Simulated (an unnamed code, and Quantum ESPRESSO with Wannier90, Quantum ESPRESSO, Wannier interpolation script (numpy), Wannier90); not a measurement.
# AgPt: Hall conductivities by two programs

Aim: run one cell of AgPt through two programs and see how far the Hall conductivities agree.

Calculated with the unnamed code, and Quantum ESPRESSO with Wannier90; PBE, plane waves, spinors with spin–orbit coupling; Wannier interpolation.

### Step 1. Starting point

The structure is trigonal, space group R-3m (No. 166). The conventional cell has a = 2.795 Å, b = 2.795 Å, c = 14.239 Å, α = 90.00°, β = 90.00°, γ = 120.00°. Nearest to Ag lie 6 Ag at 2.80 Å and 6 Pt at 2.87 Å. Nearest to Pt lie 6 Pt at 2.80 Å and 6 Ag at 2.87 Å. Farther neighbours are not listed.

The cell is taken from the Materials Project. The cell comes from a database of computed structures and need not be a phase that has been made.

### Step 2. Self-consistent run, the unnamed code

Without spin–orbit coupling the spin Hall conductivity of a non-magnetic crystal vanishes, so the run uses two-component states. It also sets the energy scale for the windows of the Wannier step. A path through the zone is solved too, as a test for the model.

input.yaml reads:

```yaml
crystal:
  lattice:
    - [1.3976728764, 0.8069468114, 4.7464981863]
    - [-1.3976728764, 0.8069468114, 4.7464981863]
    - [0.0, -1.6138936228, 4.7464981863]
  atoms:
    - { symbol: Ag, position: [0.0, 0.0, 0.0] }
    - { symbol: Pt, position: [0.5, 0.5, 0.5] }
kpoints:
  mp_grid: { grid: [9, 9, 9] }
  band_path:
    path:
      - [0.0, 0.0, 0.0]
      - [0.5, 0.5, 0.5]
      - [0.8140646552, 0.1859353448, 0.5]
      - [0.5, -0.1859353448, 0.1859353448]
      - [0.5, 0.0, 0.0]
      - [0.0, 0.0, 0.0]
    npoints: 15
scf:
  occupations: { method: fermi_dirac, width: 0.05 }
  n_extra_bands: 17
  max_iter: 120
hamiltonian:
  xc: pbe
  pseudopotentials: { kind: nc_fr }
magnetization:
  noncollinear: true
  spin_orbit: true
basis:
  ecutwfc: 910.0
output:
  write_bands: true
  eigenvalues: true
checkpoint:
  write: ck
```

Started as:

```bash
dft run input.yaml --threads 2 --pin off --max-ram 6144MiB --backend cpu --events-out ev --progress --plain --runs-dir out
```

Numbers of over 12 decimals in the logs are rounded to 6 here.

The program printed:

```text
Warning: basis.ecutwfc = 910 eV is below the records' recommended 1142.878222 eV, and the density's cutoff is lower with it unless basis.ecutrho_ratio is high enough to keep the records' density cutoff: compare with a run at a higher cutoff
[...]
k-point 0: bands = [... 33 lower, 17.8929, 19.1948, 19.1948, 19.5308, 19.5308, 19.8585, 19.8585, 24.5711, ... 13 higher]
  k-point 1: bands = [... 33 lower, 17.9352, 18.1485, 18.1485, 19.4495, 19.4495, 21.3423, 21.3423, 24.6682, ... 13 higher]
  k-point 2: bands = [... 33 lower, 17.4967, 18.4768, 18.4768, 19.2394, 19.2394, 22.9009, 22.9009, 25.4645, ... 13 higher]
  k-point 84: bands = [... 33 lower, 17.3323, 17.6987, 17.6987, 19.0479, 19.0479, 19.5970, 19.5970, 31.3387, ... 13 higher]
[key lines of the parts left out:]
SCF converged after 9 iterations
Magnetization: |M| = 0.0000 μB,  M = (+0.0000, +0.0000, +0.0000) μB
Free energy (F): -7777.520161 eV
Fermi energy:    20.113863 eV
```

Elapsed: 75 s, on 2 threads of Intel Xeon at 2.70GHz, shared host; peak memory 0.77 GiB; 2.3 min of CPU time.

Numbers from this step:

```yaml
fermi_energy: 20.11 eV
```

The run, held to time reversal, converged; its Fermi energy lies at 20.11 eV on this program's zero.

The cutoff lies under the one recommended for these potentials, to save time; total energies need not be converged at it.

### Step 3. Wannier functions

Hall sums need up to millions of k-points, far too many to solve directly. Wannier functions carry the Hamiltonian from a coarse mesh to any point. States in the frozen window are kept exactly on the mesh, and the wide outer window gives the s and p orbitals states to project on.

Trial orbitals: Ag 5s, Ag 5p, Ag 4d, Pt 6s, Pt 6p and Pt 5d (36 spinor functions). The windows are counted from the Fermi energy of the run before: outer to 39.1 eV above it, frozen to 3.0 eV.

input.yaml, the sections that differ from step 2:

```yaml
kpoints:
  mp_grid: { grid: [9, 9, 9] }
checkpoint:
  read: ck
  post_process_only: true
output:
  wannier:
    kmesh: [6, 6, 6]
    projections:
      - { species: Ag, l: s, shell: 5 }
      - { species: Ag, l: p, shell: 5 }
      - { species: Ag, l: d, shell: 4 }
      - { species: Pt, l: s, shell: 6 }
      - { species: Pt, l: p, shell: 6 }
      - { species: Pt, l: d, shell: 5 }
    seedname: w
    disentanglement:
      window: [11.13, 59.2]
      frozen_window: [11.13, 23.11]
      conv_tol: 1.0e-07
      mix: 1.0
    minimise: true
    conv_tol: 1.0e-05
    max_iter: 1500
    write_tb: true
# crystal, scf, hamiltonian, magnetization, basis: as in step 2
```

The program printed:

```text
[...]
Ag: the file doesn't list 5p, so it is added from the neutral free atom
Pt: the file doesn't list 6p, so it is added from the neutral free atom
[...]
Crystal: 2 atoms, lattice volume = 32.120 Å³
Basis set: ecut = 910 eV, 1985 PW (Γ), FFT grids on a1−a3, a2−a3, a3
Bands: 54, of which v1, the nominal top of the filled ones, is band 37 counted from 1 (36 counted from 0)
[...]
WARN: <dir> 4266 periodic images of 4226 elements of H(R) lie 4.88e-4 to 1.95e-3 Å beyond their element's nearest image, near the 9.77e-4 Å window within which an element is shared among its images; whether they share it moves the interpolated H(k) by 4.3e-2 eV (Frobenius norm, root mean square over the Brillouin zone); at the model's own mesh points H(k) does not change
[key lines of the parts left out:]
Magnetization: |M| = 0.0000 μB,  M = (+0.0000, +0.0000, +0.0000) μB
Free energy (F): -7777.520161 eV
Fermi energy:    20.113863 eV
```

Run time: 4.8 min. Hardware: 2 threads; peak memory 2.5 GiB.

Read from the output:

```
gauge-invariant spread                         : 28.25 Å²
total spread                                   : 35.70 Å²
line searches of the spread                    : 57
subspace iterations                            : 164
mean miss of frozen states between mesh points : 0.004096 eV
```

The run warns that some states missed the solver's threshold; the test on the path below shows whether that reached the model.

### Step 4. Interpolation on dense meshes

The spin Berry curvature peaks sharply where spin–orbit coupling splits states near the Fermi energy, so the sum is repeated on finer meshes, and a temperature smooths the occupation step.

A script picks the subspace from the projections, lowers the spread by a short descent, and takes spin and orbital operators from the orthonormalised projections. Pairs of states closer than 0.02 eV are damped in the spin and orbital sums (the key broadening serves the optics alone). Meshes are rounded to multiples of the Wannier mesh, and the results are averaged over the point group, which imposes its zeros and equalities. The tops of the windows are set anew from the energies on the Wannier mesh. The key l_leaves_out drops the listed p shells from the orbital operator. 

berry.in reads:

```
seed = w
model = projections
fermi_energy = 20.11386
temperature = 100
threads = 2
electrons = 21
meshes = 18 18 18  36 36 36  54 54 54
reduce_mesh = true
outer_window = 11.13 58.27
frozen_window = 11.13 23.11
subspace_iterations = 15
spread_steps = 150
start = atomic
l_leaves_out = 2 5  # p shells of the metals
broadening = 0.1
bands_file = bands.tsv
path = 0 0 0  0.5 0.5 0.5  0.81406466 0.18593534 0.5  0.5 -0.18593534 0.18593534  0.5 -0 0  0 0 0
check_window = 1.5
```

Started as:

```bash
python berry.py berry.in
```

The program printed:

```text
Wannier interpolation of Berry-phase quantities

 bands 86, functions 36, k-points 216 (6 6 6), neighbours 8
 states in the outer window: 62 to 68; frozen: 20 to 24
 subspace: Omega_I = 28.7824 A^2 after 15 iterations; least singular value of the projections 6.48e-02; spread descent 65 steps; share on the trial orbitals 0.9916
 total spread 46.4889 A^2
   n      centre (A)                     spread (A^2)
   1    0.0000    0.0000    0.0000     1.6175
   2    0.0000    0.0000    0.0000     1.6175
   3    0.0000    0.0000    0.0000     2.0848
   4    0.0000    0.0000    0.0000     2.0848
   5    0.0000    0.0000    0.0000     2.0376
   6    0.0000    0.0000    0.0000     2.0376
[...]
sums are averaged over 24 operations of the point group (12 with time reversal)
 Fermi level of the model for 21 electrons at 100 K: 20.1032 eV (-11 meV from the typed one)

 bands on the path within 1.5 eV of the Fermi level: miss against the run's own, r.m.s. 2.9 meV, largest 15 meV (512 levels)
 model ready after 89 s

 anomalous Hall conductivity at the Fermi level (S/cm)
   mesh            T = 0: yz          zx          xy    |  T: yz          zx          xy       seconds   points summed
   18   18   18          0.0         0.0         0.0  |         0.0         0.0         0.0      20.2      5832
   36   36   36          0.0         0.0         0.0  |         0.0         0.0         0.0      24.0      6912
   54   54   54          0.0         0.0         0.0  |         0.0         0.0         0.0      67.7     18360
 mesh 18 18 18: spin Hall z:xy x:yz y:zx    1158.8     679.6     588.4; orbital    1445.5    -188.2     503.3; Nernst   0.000   0.000   0.000
 mesh 36 36 36: spin Hall z:xy x:yz y:zx    1145.6     677.6     587.8; orbital    1540.4    -206.0     515.1; Nernst   0.000   0.000   0.000
 mesh 54 54 54: spin Hall z:xy x:yz y:zx    1152.8     682.2     592.8; orbital    1505.1    -201.1     507.4; Nernst   0.000   0.000   0.000
 largest part removed by the averaging on the shifted mesh 18 18 18 (noise of model and mesh): ahc 0, shc 2, ohc 37

 at the Fermi level, T = 100 K: states below 21.013, density of states 0.824 /eV a cell
[...]
plasma energies xx yy zz (eV):    6.667    6.667    4.434
[...]
spin Hall conductivity ((hbar/e) S/cm); rows current, columns field
   x         5.8        0.0        0.0
             0.0       -5.8      682.2
             0.0     -592.8        0.0
   y         0.0       -5.8     -682.2
            -5.8        0.0        0.0
           592.8        0.0        0.0
   z         0.0     1152.8        0.0
         -1152.8        0.0        0.0
             0.0        0.0        0.0
 orbital (atom-centred) Hall conductivity ((hbar/e) S/cm); rows current, columns field
   x        11.8        0.0        0.0
             0.0      -11.8     -201.1
             0.0     -507.4        0.0
   y         0.0      -11.8      201.1
           -11.8        0.0        0.0
           507.4        0.0        0.0
   z         0.0     1505.1        0.0
         -1505.1        0.0        0.0
             0.0        0.0        0.0
[...]
done after 201 s
```

It took 3.4 min on 2 threads; peak memory 0.98 GiB; 5.2 min of CPU time.

The model follows the run's bands within 1.5 eV of the Fermi energy to 2.9 meV r.m.s. and 15 meV at worst, inside the 50 and 400 meV that were set as limits.

On the meshes from coarse to fine the spin Hall component z:xy at 100 K reads 1159, 1146 and 1153 (hbar/e) S/cm. The last step changes it by under 1 %, so at the Fermi energy the sum has settled for this model.

T = 100 K, mesh [54, 54, 54]. The spin Hall conductivity by shift of the Fermi energy, zero at the neutral filling; values in (hbar/e) S/cm:

| shift of the Fermi energy (eV) | z:xy | x:yz | y:zx |
| --- | --- | --- | --- |
| -1.50 | -200 | 202 | 118 |
| -1.40 | -339 | 359 | 324 |
| -1.30 | -168 | 570 | 555 |
| -1.20 | 27.1 | 703 | 698 |
| -1.10 | 277 | 734 | 736 |
| -1.00 | 442 | 766 | 753 |
| -0.90 | 667 | 858 | 814 |
| -0.80 | 842 | 865 | 824 |
| -0.65 | 1073 | 788 | 761 |
| -0.55 | 1178 | 710 | 683 |
| -0.45 | 1177 | 693 | 642 |
| -0.35 | 1166 | 648 | 574 |
| -0.25 | 1185 | 632 | 550 |
| -0.15 | 1108 | 644 | 561 |
| -0.05 | 1090 | 664 | 578 |
| 0.00 | 1153 | 682 | 593 |
| 0.05 | 1166 | 700 | 608 |
| 0.15 | 1168 | 733 | 639 |
| 0.25 | 1244 | 760 | 668 |
| 0.35 | 1329 | 802 | 707 |
| 0.45 | 1266 | 798 | 708 |
| 0.55 | 1141 | 720 | 648 |
| 0.65 | 972 | 636 | 583 |
| 0.80 | 686 | 558 | 519 |
| 0.90 | 601 | 510 | 476 |
| 1.00 | 492 | 476 | 445 |
| 1.10 | 426 | 434 | 405 |
| 1.20 | 389 | 396 | 367 |
| 1.30 | 346 | 363 | 335 |
| 1.40 | 317 | 328 | 300 |
| 1.50 | 302 | 298 | 270 |

### Step 5. Self-consistent run, Quantum ESPRESSO

The second program starts from the same cell.

scf.in reads:

```
&control
  calculation = 'scf', prefix = 'w', outdir = './tmp', pseudo_dir = './pseudo'
/
&system
  ibrav = 0, nat = 2, ntyp = 2
  ecutwfc = 71
  occupations = 'smearing', smearing = 'fd', degauss = 0.003675
  nbnd = 55
  noncolin = .true., lspinorb = .true.
/
&electrons
  conv_thr = 1e-09, mixing_beta = 0.4, mixing_mode = 'plain', electron_maxstep = 100
/
CELL_PARAMETERS angstrom
 1.39767288 0.80694681 4.74649819
 -1.39767288 0.80694681 4.74649819
 0.00000000 -1.61389362 4.74649819
ATOMIC_SPECIES
 Ag 1.0 Ag.upf
 Pt 1.0 Pt.upf
ATOMIC_POSITIONS crystal
 Ag 0.00000000 0.00000000 0.00000000
 Pt 0.50000000 0.50000000 0.50000000
K_POINTS automatic
 9 9 9 0 0 0
```

Started as:

```bash
OMP_NUM_THREADS=1 mpirun -n 2 pw.x -nk 2 -in scf.in > scf.out
```

The program printed:

```text
[excerpt: banner, timings and solver notes left out]
Program PWSCF v.7.5 starts
     bravais-lattice index     =            0
     lattice parameter (alat)  =       9.4739  a.u.
     unit-cell volume          =     216.7562 (a.u.)^3
     number of atoms/cell      =            2
     number of atomic types    =            2
     number of electrons       =        37.00
     number of Kohn-Sham states=           55
[...]
Called by electrons:
     Called by c_bands:
     Called by *egterg:
     Called by h_psi:
     General routines
     Parallel routines
=------------------------------------------------------------------------------=
   JOB DONE.
=------------------------------------------------------------------------------=
=------------------------------------------------------------------------------=
   JOB DONE.
=------------------------------------------------------------------------------=
[key lines of the parts left out:]
!    total energy              =    -571.64214685 Ry
the Fermi energy is    20.1141 ev
convergence has been achieved in  11 iterations
```

Numbers from this step:

```
Fermi energy : 20.11 eV
```

The run, held to time reversal, converged; its Fermi energy lies at 20.11 eV on this program's zero.

### Step 6. Non-self-consistent run

This interface needs every point of a uniform mesh, without symmetry, and many empty states for the outer window.

nscf.in reads:

```
&control
  calculation = 'nscf', prefix = 'w', outdir = './tmp', pseudo_dir = './pseudo', verbosity = 'low'
/
&system
  ibrav = 0, nat = 2, ntyp = 2
  ecutwfc = 71
  occupations = 'smearing', smearing = 'fd', degauss = 0.003675
  nbnd = 90
  noncolin = .true., lspinorb = .true.
  nosym = .true., noinv = .true.
/
&electrons
  conv_thr = 1e-09, mixing_beta = 0.4, mixing_mode = 'plain', electron_maxstep = 100, diago_full_acc = .true.
/
CELL_PARAMETERS angstrom
 1.39767288 0.80694681 4.74649819
 -1.39767288 0.80694681 4.74649819
 0.00000000 -1.61389362 4.74649819
ATOMIC_SPECIES
 Ag 1.0 Ag.upf
 Pt 1.0 Pt.upf
ATOMIC_POSITIONS crystal
 Ag 0.00000000 0.00000000 0.00000000
 Pt 0.50000000 0.50000000 0.50000000
K_POINTS crystal
216
 0.0000000000 0.0000000000 0.0000000000 0.00462963
 0.0000000000 0.0000000000 0.1666666667 0.00462963
 0.0000000000 0.0000000000 0.3333333333 0.00462963
 ... (the rest of the uniform mesh)
```

Started as:

```bash
OMP_NUM_THREADS=1 mpirun -n 2 pw.x -nk 2 -in nscf.in > nscf.out
```

The program printed:

```text
[excerpt: banner, timings and solver notes left out]
[banner, memory and clock lines left out]
     bravais-lattice index     =            0
     lattice parameter (alat)  =       9.4739  a.u.
     unit-cell volume          =     216.7562 (a.u.)^3
     number of atoms/cell      =            2
     number of atomic types    =            2
     number of electrons       =        37.00
     number of Kohn-Sham states=           90
     kinetic-energy cutoff     =      71.0000  Ry
     charge density cutoff     =     284.0000  Ry
[...]
Dense  grid:    17485 G-vectors     FFT dimensions: (  54,  54,  54)
     The potential is recalculated from file :
     ./tmp/w.save/charge-density
     Starting wfcs are   40 randomized atomic wfcs +   50 random wfcs
     Band Structure Calculation
     End of band structure calculation
     Number of k-points >= 100: set verbosity='high' to print the bands.
     the Fermi energy is    19.8756 ev
     (compare with:    20.1141 eV, computed in scf)
     XML data file, pseudopotentials, collected wavefunctions
```

### Step 7. The interface to Wannier90

Overlaps between neighbouring points give spreads and the position operator; the spin matrices serve the spin current.

pw2wan.in reads:

```
&inputpp
  outdir = './tmp', prefix = 'w', seedname = 'w'
  write_mmn = .true., write_amn = .true., write_spn = .true., spn_formatted = .true.
/
```

Started as:

```bash
OMP_NUM_THREADS=1 mpirun -n 2 pw2wannier90.x -in pw2wan.in > pw2wannier90.out
```

The program printed:

```text
[excerpt: banner, timings and solver notes left out]
[banner, memory and clock lines left out]
     Reading nscf_save data
     ./tmp/w.save/
     IMPORTANT: XC functional enforced from input :
     Exchange-correlation= PBE
                           (   1   4   3   4   0   0   0)
     Any further DFT definition will be discarded
     Please, verify this is what you really want
     Reading collected, re-writing distributed wavefunctions
      Spin CASE ( non-collinear )
  Wannier mode is: standalone
  -----------------
  *** Reading nnkp
  -----------------
[...]
0.000000    0.000000    0.000000  1  1  1    1.000000
[... cut ...]
  *** Compute  A projections
  Number of local k points =      216
  AMN calculated
  ---------------
  *** Compute  M
  ---------------
  Number of local k points =      216
  MMN calculated
  ------------------
  *** Compute  Spin
  ------------------
  Number of local k points =      216
  SPIN calculated
  *** Orbital terms are not computed
  *** SHC terms are not computed
  ----------------
  *** Write bands
  ----------------
  *** Plot info is not printed
  *** Parity info is not printed
  ------------
  *** Stop pp
  ------------
     Internal routines:
     Internal routines:
```

### Step 8. Wannier90

The subspace is chosen for smoothness across the zone with the frozen states kept; with no localisation steps the functions are the projections of the trial orbitals on that subspace.

w.win reads:

```
num_wann = 36
num_bands = 74
exclude_bands = 1-16
dis_win_max = 60.61
dis_froz_max = 23.11
dis_num_iter = 100
dis_conv_tol = 1e-7
dis_mix_ratio = 0.8
num_iter = 0
conv_tol = 1e-6
conv_window = 4
num_print_cycles = 50
guiding_centres = true
spinors = true
spn_formatted = true
write_u_matrices = true
begin projections
f=0.000000,0.000000,0.000000:s;p;d
f=0.500000,0.500000,0.500000:s;p;d
end projections
begin unit_cell_cart
ang
 1.39767288 0.80694681 4.74649819
 -1.39767288 0.80694681 4.74649819
 0.00000000 -1.61389362 4.74649819
end unit_cell_cart
begin atoms_frac
Ag 0.00000000 0.00000000 0.00000000
Pt 0.50000000 0.50000000 0.50000000
end atoms_frac
mp_grid = 6 6 6
begin kpoints
 0.0000000000 0.0000000000 0.0000000000
 0.0000000000 0.0000000000 0.1666666667
 0.0000000000 0.0000000000 0.3333333333
 ... (the rest of the uniform mesh)
end kpoints
```

Started as:

```bash
OMP_NUM_THREADS=1 mpirun -n 2 wannier90.x w > wannier90.out
```

The program printed:

```text
[excerpt: banners, tables of k-points and intermediate centres left out]
                                    SYSTEM
                                    ------
                              Lattice Vectors (Ang)
                    a_1     1.397673   0.806947   4.746498
                    a_2    -1.397673   0.806947   4.746498
                    a_3     0.000000  -1.613894   4.746498
                   Unit Cell Volume:      32.11996  (Ang^3)
                        Reciprocal-Space Vectors (Ang^-1)
                    b_1     2.247731   1.297728   0.441251
[...]
 All done: wannier90 exiting
```

Wannier90's subspace iteration was stopped at its cap, which is common practice; the check of the interpolation is the first test of the model.

Read from the output:

```yaml
gauge_invariant_spread: 27.46 Å²
diagonal_spread: 7.96e-4 Å²
off_diagonal_spread: 20.42 Å²
total_spread: 47.88 Å²
```

Interpolated by postw90 (geninterp) along a path through the zone, the model misses the run's bands near the Fermi energy by 4.9 meV r.m.s. (26 meV at most).

(Continued in part 2 of 2.)

[Logs and program files are shortened in this print: banners, set-up blocks, solver, clock and traceback lines can be left out without a mark of their own.]

[Logs are printed without paths, hosts, clocks, repeated set-up lines and the standing remarks that a program may print on its own settings, such as how far it seeks lower states.]

[Hosts, paths, dates, database ids (printed as entryN), source tags and the programs' standing remarks are cut or masked in the printed files.]

[Where a cell is said to come from a database of computed structures, the database is the Materials Project.]

[Lattice constants of own cells that a recipe calls measured were typed without a cited source.]
